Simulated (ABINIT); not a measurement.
# Sr2GaSbO6 (I4/m): G0W0 with ABINIT, start to end

Aim: the G0W0 gap of Sr2GaSbO6 (I4/m) on LDA, step by step.

Method: LDA and many-body steps on it, plane waves, in ABINIT 10.8.3.

## 1. The starting structure

It takes space group I4/m (No. 87, tetragonal). Conventional cell: a = 5.595 Å, b = 5.595 Å, c = 8.106 Å, α = 90.00°, β = 90.00°, γ = 90.00°. Nearest to Sr lie 12 O at 2.61 to 3.07 Å. Nearest to Ga lie 6 O at 2.00 to 2.04 Å. Nearest to Sb lie 6 O at 2.01 Å. Nearest to O lie 1 Ga at 2.00 Å and 1 Sb at 2.01 Å and 4 Sr at 2.61 to 3.07 Å. Nearest to O lie 1 Sb at 2.01 Å and 1 Ga at 2.04 Å and 4 Sr at 2.80 Å. Farther neighbours and most contacts between anions are not listed.

The cell and positions are those that the Materials Project relaxed with its own functionals (PBE, PBE+U or r2SCAN), kept fixed. Spin-orbit coupling is left out unless a step names it.

## 2. Ground state

This step: ABINIT 10.8.3; DFT, LDA, plane waves, norm-conserving pseudopotentials.

The ground-state density comes first.

Input file run.abi:

```
acell 3*1.0 Angstrom
rprim 
  -2.797294000000 2.797294000000 4.052986000000
  2.797294000000 -2.797294000000 4.052986000000
  2.797294000000 2.797294000000 -4.052986000000
ntypat 4
znucl 38 31 51 8
natom 10
typat 1 1 2 3 4 4 4 4 4 4
xred 
  0.750000000000 0.250000000000 0.500000000000
  0.250000000000 0.750000000000 0.500000000000
  0.000000000000 0.000000000000 0.000000000000
  0.500000000000 0.500000000000 0.000000000000
  0.791948000000 0.708613000000 0.500561000000
  0.291387000000 0.791948000000 0.083333333333
  0.708613000000 0.208052000000 0.916666666667
  0.208052000000 0.291387000000 0.499439000000
  0.747908000000 0.747908000000 0.000000000000
  0.252092000000 0.252092000000 0.000000000000
pp_dirpath "pseudos"
pseudos "Sr.upf, Ga.upf, Sb.upf, O.upf"
ecut 45
ngkpt 6 6 6
nshiftk 1
shiftk 0 0 0
kptopt 1
chksymbreak 0
nband 59
occopt 1
tolvrs 1e-10
nstep 60
prtwf 0
optforces 0
optstress 0
indata_prefix "in"
outdata_prefix "out"
tmpdata_prefix "tmp"
```

Started as:

```sh
$ OMP_NUM_THREADS=1 mpirun -n 8 abinit run.abi > log
```

Numbers of over 12 decimals in the logs are rounded to 6 here.

The program printed:

```text
.Version 10.8.3 of ABINIT. v10.8.2 released Aug 2026.

 Symmetries : space group I4/m (# 87); Bravais tI (body-center tetrag.)
================================================================================
 Values of the parameters that define the memory need of the present run
     intxc =       0    ionmov =       0      iscf =       7    lmnmax =       6
     lnmax =       6     mgfft =      72  mpssoang =       3    mqgrid =    3001
     natom =      10  nloc_mem =       1    nspden =       1   nspinor =       1
    nsppol =       1      nsym =       8    n1xccc =    2501    ntypat =       4
    occopt =       1   xclevel =       1
-    mband =          59        mffmem =           1         mkmem =           5
       mpw =       12398          nfft =      373248          nkpt =          36
================================================================================
  Rough estimation (10% accuracy) of disk space for files :
================================================================================

--------------------------------------------------------------------------------
------------- Echo of variables that govern the present computation ------------
--------------------------------------------------------------------------------
 -outvars: echo values of preprocessed input variables --------
            acell      1.8897261259E+00  1.8897261259E+00  1.8897261259E+00 Bohr

      chksymbreak           0
             ecut      4.50000000E+01 Hartree
-          fftalg         312

              ixc       -1012
              kpt      0.00000000E+00  0.00000000E+00  0.00000000E+00
                       1.66666667E-01  0.00000000E+00  0.00000000E+00
                       3.33333333E-01  0.00000000E+00  0.00000000E+00
                       5.00000000E-01  0.00000000E+00  0.00000000E+00
                       1.66666667E-01  1.66666667E-01  0.00000000E+00
                       3.33333333E-01  1.66666667E-01  0.00000000E+00
                       5.00000000E-01  1.66666667E-01  0.00000000E+00
                      -3.33333333E-01  1.66666667E-01  0.00000000E+00
                      -1.66666667E-01  1.66666667E-01  0.00000000E+00
   [... 25 further rows ...]
                      -3.33333333E-01 -3.33333333E-01  3.33333333E-01
                       5.00000000E-01  5.00000000E-01  5.00000000E-01
         kptrlatt        6    0    0      0    6    0      0    0    6
          kptrlen      6.34334346E+01
P           mkmem           5
            natom          10
            nband          59
            ngfft          72      72      72
             nkpt          36
            nstep          60
             nsym           8
           ntypat           4
              occ      2.000000  2.000000  2.000000  2.000000  2.000000  2.000000
                       2.000000  2.000000  2.000000  2.000000  2.000000  2.000000
                       2.000000  2.000000  2.000000  2.000000  2.000000  2.000000
                       2.000000  2.000000  2.000000  2.000000  2.000000  2.000000
                       2.000000  2.000000  2.000000  2.000000  2.000000  2.000000
                       2.000000  2.000000  2.000000  2.000000  2.000000  2.000000
                       2.000000  2.000000  2.000000  2.000000  2.000000  2.000000
                       2.000000  2.000000  2.000000  2.000000  2.000000  2.000000
                       2.000000  2.000000  0.000000  0.000000  0.000000  0.000000
                       0.000000  0.000000  0.000000  0.000000  0.000000
        optforces           0
        optstress           0
            prtwf           0
            rprim     -2.7972940000E+00  2.7972940000E+00  4.0529860000E+00
[...]
spgroup          87

           tolvrs      1.00000000E-10

             xred      7.5000000000E-01  2.5000000000E-01  5.0000000000E-01
[...]
znucl       38.00000   31.00000   51.00000    8.00000

================================================================================

 chkinp: Checking input parameters for consistency.

================================================================================
== DATASET  1 ==================================================================
-   mpi_nproc: 8, omp_nthreads: 1 (-1 if OMP is not activated)

--- !DatasetInfo
iteration_state: {dtset: 1, }
dimensions: {natom: 10, nkpt: 36, mband: 59, nsppol: 1, nspinor: 1, nspden: 1, mpw: 12398, }
cutoff_energies: {ecut:  45.0, pawecutdg:  -1.0, }
electrons: {nelect:   1.00000000E+02, charge:   0.00000000E+00, occopt:   1.00000000E+00, tsmear:   1.00000000E-02, }

 Real(R)+Recip(G) space primitive vectors, cartesian coordinates (Bohr,Bohr^-1):
 R(1)= -5.2861196  5.2861196  7.6590335  G(1)=  0.0000000  0.0945873  0.0652824
 R(2)=  5.2861196 -5.2861196  7.6590335  G(2)=  0.0945873  0.0000000  0.0652824
 R(3)=  5.2861196  5.2861196 -7.6590335  G(3)=  0.0945873  0.0945873  0.0000000
 Unit cell volume ucvol=  8.5606733E+02 bohr^3
 Angles (23,13,12)=  1.20804580E+02  1.20804580E+02  8.86119861E+01 degrees

 getcut: wavevector=  0.0000  0.0000  0.0000  ngfft=  72  72  72
         ecut(hartree)=     45.000   => boxcut(ratio)=   2.22822

 getcut : COMMENT -
  Note that boxcut > 2.2 ; recall that boxcut=Gcut(box)/Gcut(sphere) = 2
  is sufficient for exact treatment of convolution.
[...]
--------------------------------------------------------------------------------

_setup2: Arith. and geom. avg. npw (full set) are   12344.162   12344.152

================================================================================

--- !BeginCycle
iteration_state: {dtset: 1, }
solver: {iscf: 7, nstep: 60, nline: 4, wfoptalg: 0, }
tolerances: {tolvrs: 1.00E-10, }

     iter   Etot(hartree)      deltaE(h)  residm     vres2
 ETOT  1  -660.45973925505    -6.605E+02 4.221E-01 4.522E+04
 ETOT  2  -660.52198488411    -6.225E-02 7.427E-02 9.803E+04
 ETOT  3  -668.09750579397    -7.576E+00 6.973E-02 1.029E+04
 ETOT  4  -668.40615776091    -3.087E-01 4.958E-02 6.777E+03
 ETOT  5  -668.70635918404    -3.002E-01 1.689E-02 1.860E+03
 ETOT  6  -668.76892177677    -6.256E-02 9.615E-03 7.648E+02
 ETOT  7  -668.78927835745    -2.036E-02 3.136E-03 4.130E+02
 ETOT  8  -668.81221144131    -2.293E-02 6.036E-03 1.140E+01
 ETOT  9  -668.81221412806    -2.687E-06 2.235E-03 1.033E+01
 ETOT 10  -668.81277353037    -5.594E-04 1.251E-03 6.232E-03
 ETOT 11  -668.81277468070    -1.150E-06 1.709E-03 7.759E-04
 ETOT 12  -668.81277473803    -5.733E-08 9.852E-04 2.250E-05
 ETOT 13  -668.81277474091    -2.873E-09 1.319E-03 8.956E-07
 ETOT 14  -668.81277474101    -1.017E-10 6.099E-04 4.834E-08
 ETOT 15  -668.81277474100     7.844E-12 7.872E-04 3.748E-09
 ETOT 16  -668.81277474105    -5.298E-11 4.742E-04 4.387E-09
 ETOT 17  -668.81277474105     6.480E-12 3.904E-04 3.646E-11

 At SCF step   17       vres2   =  3.65E-11 < tolvrs=  1.00E-10 =>converged.

--- !ResultsGS
iteration_state: {dtset: 1, }
comment   : Summary of ground state results
lattice_vectors:
- [ -5.2861196,   5.2861196,   7.6590335, ]
- [  5.2861196,  -5.2861196,   7.6590335, ]
- [  5.2861196,   5.2861196,  -7.6590335, ]
lattice_lengths: [  10.70266,   10.70266,   10.70266, ]
lattice_angles: [120.805, 120.805,  88.612, ] # degrees, (23, 13, 12)
lattice_volume:   8.5606733E+02
convergence: {deltae:  6.480E-12, res2:  3.646E-11, residm:  3.904E-04, diffor:  0.000E+00, }
etotal    :  -6.68812775E+02
entropy   :   0.00000000E+00
fermie    :   2.28981979E-01
cartesian_stress_tensor: null
pressure_GPa: null
xred      :
- [  7.5000E-01,   2.5000E-01,   5.0000E-01, Sr]
- [  2.5000E-01,   7.5000E-01,   5.0000E-01, Sr]
- [  0.0000E+00,   0.0000E+00,   0.0000E+00, Ga]
- [  5.0000E-01,   5.0000E-01,   0.0000E+00, Sb]
- [  7.9195E-01,   7.0861E-01,   5.0056E-01,  O]
- [  2.9139E-01,   7.9195E-01,   8.3334E-02,  O]
- [  7.0861E-01,   2.0805E-01,   9.1667E-01,  O]
- [  2.0805E-01,   2.9139E-01,   4.9944E-01,  O]
- [  7.4791E-01,   7.4791E-01,   0.0000E+00,  O]
- [  2.5209E-01,   2.5209E-01,   0.0000E+00,  O]
cartesian_forces: null
force_length_stats: {min: null, max: null, mean: null, }

 Integrated electronic density in atomic spheres:
 ------------------------------------------------
 Atom  Sphere_radius  Integrated_density
[...]
================================================================================

 ----iterations are completed or convergence reached----

 Mean square residual over all n,k,spin=   12.972E-07; max=  39.037E-05
 reduced coordinates (array xred) for   10 atoms
[...]
0.708613416667      0.208052416667      0.916665833334
       0.208052416667      0.291386583333      0.499439000000
       0.747908000000      0.747908000000      0.000000000000
       0.252092000000      0.252092000000      0.000000000000
 rms dE/dt=  0.0000E+00; max dE/dt=  0.0000E+00; dE/dt below (all hartree)
    1       0.000000000000      0.000000000000      0.000000000000
    2       0.000000000000      0.000000000000      0.000000000000
    3       0.000000000000      0.000000000000      0.000000000000
    4       0.000000000000      0.000000000000      0.000000000000
    5       0.000000000000      0.000000000000      0.000000000000
    6       0.000000000000      0.000000000000      0.000000000000
    7       0.000000000000      0.000000000000      0.000000000000
    8       0.000000000000      0.000000000000      0.000000000000
    9       0.000000000000      0.000000000000      0.000000000000
   10       0.000000000000      0.000000000000      0.000000000000

 cartesian coordinates (angstrom) at end:
[...]
6      1.633326    -1.167106     4.052986
    7      1.163968     3.964400    -0.000000
    8      1.630188     1.163968    -0.000000
    9     -0.000000     0.000000     6.062521
   10     -0.000000     0.000000     2.043451
 length scales=  1.889726125908  1.889726125908  1.889726125908 bohr
              =  1.000000000000  1.000000000000  1.000000000000 angstroms
 prteigrs : about to open file out_EIG
 Fermi (or HOMO) energy (hartree) =   0.22898   Average Vxc (hartree)=  -0.43756
 Eigenvalues (hartree) for nkpt=  36  k points:
 kpt#   1, nband= 59, wtk=  0.00463, kpt=  0.0000  0.0000  0.0000 (reduced coord)
  -5.03116   -4.96267   -3.30846   -3.30846   -3.30846   -3.16782   -3.16695   -3.16695
  -0.95282   -0.95088   -0.81721   -0.81708   -0.81023   -0.81023   -0.81019   -0.43610
  -0.37543   -0.37543   -0.37072   -0.36230   -0.34986   -0.30275   -0.30275   -0.29362
  -0.29116   -0.29116   -0.29107   -0.25385   -0.25385   -0.25353   -0.24113   -0.23630
  -0.12481    0.03954    0.03954    0.04100    0.13687    0.14085    0.14085    0.18884
   0.18907    0.19186    0.19236    0.19270    0.19270    0.20533    0.20685    0.20685
   0.22887    0.22887    0.27249    0.42817    0.43720    0.44189    0.44189    0.44859
   0.49264    0.51295    0.51299
 prteigrs : prtvol=0 or 1, do not print more k-points.

--- !EnergyTerms
iteration_state     : {dtset: 1, }
comment             : Components of total free energy in Hartree
kinetic             :  2.92303773543951E+02
hartree             :  2.36607974163151E+02
xc                  : -1.01443842982705E+02
Ewald energy        : -3.64134030463878E+02
psp_core            :  1.30980375710886E+01
local_psp           : -6.68944208353141E+02
non_local_psp       : -7.63004782195158E+01
total_energy        : -6.68812774741048E+02
total_energy_eV     : -1.81993227397249E+04
band_energy         : -7.64173892908630E+01

== END DATASET(S) ==============================================================
================================================================================

 -outvars: echo values of variables after computation  --------
           etotal     -6.6881277474E+02
            nband          59
             nkpt          36
          spgroup          87
 [... the other variables as echoed above ...]

 Calculation completed.
```

It took 7.8 min on 8 MPI ranks of Intel Xeon Platinum 8375C at 2.90GHz (Ice Lake), shared host; peak memory 1.7 GiB; 61 min of CPU time.

Numbers from this step:

* total energy: -18199.3227 eV
* gap: 1.184 eV
* k of the valence top: -0.1667, 0.1667, 0
* k of the conduction bottom: 0, 0, 0
* least direct gap: 1.187 eV

The gap is indirect, with the least direct gap 0.003 eV higher.

(Part 1 of 3 ends here.)

[Paths, hosts, dates, memory and timing lines, banners, echoed tables and standing remarks are left out of the program output.]

[Logs are printed without paths, hosts, clocks, repeated set-up lines and the standing remarks that a program may print on its own settings, such as how far it seeks lower states.]

[Runs of the session that timed out or met a known fault of the program may be left out.]

[Hosts, paths, dates, database ids (printed as entryN), source tags and the programs' standing remarks are cut or masked in the printed files.]

[G0W0 gaps are taken among the corrected bands and points alone; a level outside them can change the order at an edge.]

[Where the unnamed code stands beside ABINIT at settings called matched, ABINIT's density can come from a denser mesh and the files from another edition; pairs whose starting gaps differed by over 0.03 eV were left out, so agreement reads better than it is.]
